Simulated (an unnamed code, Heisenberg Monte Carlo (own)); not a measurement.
# From J_ij to an ordering temperature, by hand: KFeF3

The couplings of KFeF3 come from one DFT run. What ordering temperature do they give in mean field, and can the program's values be reproduced by hand?

Calculated with the unnamed code; PBEsol with U = 4.5 eV on Fe d; plane-wave spin-polarised DFT, collinear, default PAW files, exchange couplings from one run's states.

In doubt: couplings from runs with rigid moments are approximate, which bears on exchange couplings and what follows from them.

**1. The starting structure**

Symmetry: Pm-3m, No. 221, cubic system. The conventional cell has a = 4.120 Å, b = 4.120 Å, c = 4.120 Å, α = 90.00°, β = 90.00°, γ = 90.00°. K has 12 F at 2.91 Å nearest. Fe has 6 F at 2.06 Å nearest. Nearest to F lie 2 Fe at 2.06 Å and 4 K at 2.91 Å. Farther neighbours and most contacts between anions are not listed.

Structure file:

```cif
data_structure
_symmetry_space_group_name_H-M 'Pm-3m'
_symmetry_Int_Tables_number 221
_cell_length_a 4.1198
_cell_length_b 4.1198
_cell_length_c 4.1198
_cell_angle_alpha 90.000
_cell_angle_beta 90.000
_cell_angle_gamma 90.000
_cell_volume 69.92
loop_
_atom_site_label
_atom_site_type_symbol
_atom_site_symmetry_multiplicity
_atom_site_Wyckoff_symbol
_atom_site_fract_x
_atom_site_fract_y
_atom_site_fract_z
_atom_site_occupancy
K1 K 1 b 0.50000 0.50000 0.50000 1
Fe1 Fe 1 a 0.00000 0.00000 0.00000 1
F1 F 3 d 0.50000 0.00000 0.00000 1
```

**2. What the run gave**

Input file input.yaml:

```yaml
crystal:
  lattice:
    - [8.2396, 0.0, 0.0]
    - [4.1198, 4.1198, 0.0]
    - [4.1198, 0.0, 4.1198]
  atoms:
    - { symbol: K, position: [0.75, 0.5, 0.5] }
    - { symbol: K, position: [0.25, 0.5, 0.5] }
    - { symbol: Fe, position: [0.0, 0.0, 0.0], spin: 3.4 }
    - { symbol: Fe, position: [0.5, 0.0, 0.0], spin: -3.4 }
    - { symbol: F, position: [0.25, 0.0, 0.0] }
    - { symbol: F, position: [0.75, 0.0, 0.0] }
    - { symbol: F, position: [0.75, 0.5, 0.0] }
    - { symbol: F, position: [0.25, 0.5, 0.0] }
    - { symbol: F, position: [0.75, 0.0, 0.5] }
    - { symbol: F, position: [0.25, 0.0, 0.5] }
magnetization:
  spin_polarized: true
kpoints:
  mp_grid: { grid: [4, 8, 8] }
  band_path:
    path:
      - [0.0, 0.0, 0.0]
      - [0.0, 0.5, 0.0]
      - [0.25, 0.625, 0.25]
      - [0.75, 0.75, 0.375]
      - [0.0, 0.0, 0.0]
      - [0.5, 0.5, 0.5]
      - [0.5, 0.75, 0.25]
    npoints: 11
hamiltonian:
  xc: pbesol
  hubbard:
    sites: [{ species: Fe, l: d, u_eff: 4.5, starting_ns: occupation_matrices }]
scf:
  occupations: { method: fermi_dirac, width: 0.1 }
  lower_state_search: "off"
output:
  write_bands: true
  eigenstates:
    nscf_kmesh: { grid: [5, 10, 10] }
    top_band: c69
    exchange_couplings: { magnetic: [{ species: Fe }] }
checkpoint:
  read: ground.run
```

Command:

```sh
$ dft run input.yaml --threads 8 --pin off --max-ram 15360MiB --backend cpu --events-out ev --progress --plain --runs-dir out
```

Numbers of over 12 decimals in the logs are rounded to 6 here.

The log of the run:

```text
[...]
k-point 0 ↑: bands = [... 42 lower, 3.5464, 4.0425, 4.4263, 5.8489, 9.2692, 9.9133, 10.0267, 10.8836, ... 10 higher]
  k-point 1 ↑: bands = [... 42 lower, 3.6216, 4.0705, 4.4307, 5.8408, 9.5343, 9.9152, 10.0299, 10.8195, ... 10 higher]
  k-point 2 ↑: bands = [... 42 lower, 3.7667, 4.0182, 4.4090, 5.8318, 9.9065, 10.0427, 10.1585, 10.7828, ... 10 higher]
  k-point 85 ↓: bands = [... 42 lower, 3.9877, 4.0618, 4.3258, 5.8414, 9.8752, 10.0655, 10.6333, 11.1951, ... 10 higher]
Occupation matrices written to <dir>
[key lines of the parts left out:]
SCF converged after 10 iterations
Magnetization: 0.0000 μB (46.0000 up, 46.0000 down)
Free energy (F): -16736.813807 eV
Fermi energy:    7.785458 eV
```

The job ended after 36 min (8 threads of Arm Neoverse V1, shared host; peak memory 3.9 GiB).

This run about the antiferromagnetic state, at constrained moments, gave the couplings below. The convention is E = −Σ J_ij e_i·e_j over ordered pairs of unit vectors, so every pair counts twice and J > 0 favours parallel moments. The Fe atoms that carry the moments see the same couplings, so one of them stands for all; s is +1 for neighbours whose moment is parallel in this state and −1 for opposed ones.

```csv
distance (Å),neighbours z,s,J (meV)
4.12,6,-1,-3.46
5.83,4,+1,-0.0299
5.83,8,+1,-0.0396
```

Shells beyond 5.83 Å are left out: from this cut on the running sum stays, over the next shells, within 2.5 % of the sum out to 10.1 Å, so closeness to the program's value is partly built in; the exercise shows the formula.

**3. The molecular field**

Replace the neighbours of one spin by their thermal mean, ⟨e_j⟩ = s_j m ẑ. Since each pair enters the energy twice, the spin feels E = −h e_z with h = 2 J₀ m and J₀ = Σ z s J. A classical unit vector in this field has m = L(h/k_BT), and the Langevin function starts as L(x) ≈ x/3. A solution with m ≠ 0 first appears where 2 J₀/(3 k_BT) = 1.

| distance (Å) | z × s × J | term (meV) | running J₀ (meV) | 2 J₀/3k_B (K) |
| --- | --- | --- | --- | --- |
| 4.12 | 6 × (-1) × (-3.46) | 20.8 | 20.8 | 161 |
| 5.83 | 4 × (+1) × (-0.0299) | -0.120 | 20.6 | 160 |
| 5.83 | 8 × (+1) × (-0.0396) | -0.317 | 20.3 | 157 |

With k_B = 0.08617 meV/K: T = 2 × 20.32 / (3 × 0.08617) = 157 K. The program, summing all shells, gives 158 K.

**4. Energies of other orders**

The energy of a collinear order is −Σ z s J a spin, with the signs s of that order. Summed by program over every pair out to 10.1 Å, against the free energies of self-consistent runs at a smearing of 0.1 eV (meV a magnetic atom, above «antiferro q=(1/2,1/2,1/2) +−»; q in fractions of the reciprocal vectors of the smallest cell):

| typed order | from the couplings | self-consistent | largest moment (μB) |
| --- | --- | --- | --- |
| antiferro q=(0,1/2,1/2) +− | 13.3 | 13.1 | 3.44 |
| antiferro q=(0,0,1/2) +− | 27.1 | 27.6 | 3.45 |
| ferro + | 41.5 | 42.9 | 3.46 |

**5. Summary of results**

```json
{
  "J₀ from the table": "20.3 meV",
  "mean-field temperature by hand": "157 K",
  "mean-field temperature of the program": "158 K"
}
```

What this shows: The table gives J₀ = 20.3 meV and a mean-field temperature of 157 K, 0.64 % from the program's value. Summed by distance, the neighbours at 4.12 Å support the order most, with 20.8 meV. The couplings miss the energies of the other orders by up to 3 %; leaving out the last 1 Å of pairs moves the sums by up to 0.0119 meV. Fluctuations lower the estimate: 104 K by Tyablikov, 110 K by Monte Carlo (own code), smoothed heat-capacity peak and 120 K by its susceptibility peak, against 158 K in mean field.

Caveats: In sibling runs with other settings (the kind of rotation; 1 of 1 at rigid moments) this order has 182 K in mean field. This exercise is set only for crystals whose listed pairs give the program's mean-field value within 4 %, so that agreement is no test of the method. Temperatures are for classical spins of fixed length. The cell is a database entry; whether it is the phase that this substance takes at low temperature was not checked, so the results belong to this structure alone. The program's own search for lower states was off in the run that this rests on.

[Logs and program files are shortened in this print: banners, set-up blocks, solver, clock and traceback lines can be left out without a mark of their own.]

[Logs are printed without paths, hosts, clocks, repeated set-up lines and the standing remarks that a program may print on its own settings, such as how far it seeks lower states.]

[Hosts, paths, dates, database ids (printed as entryN), source tags and the programs' standing remarks are cut or masked in the printed files.]

[Where a cell is said to come from a database of computed structures, the database is the Materials Project.]
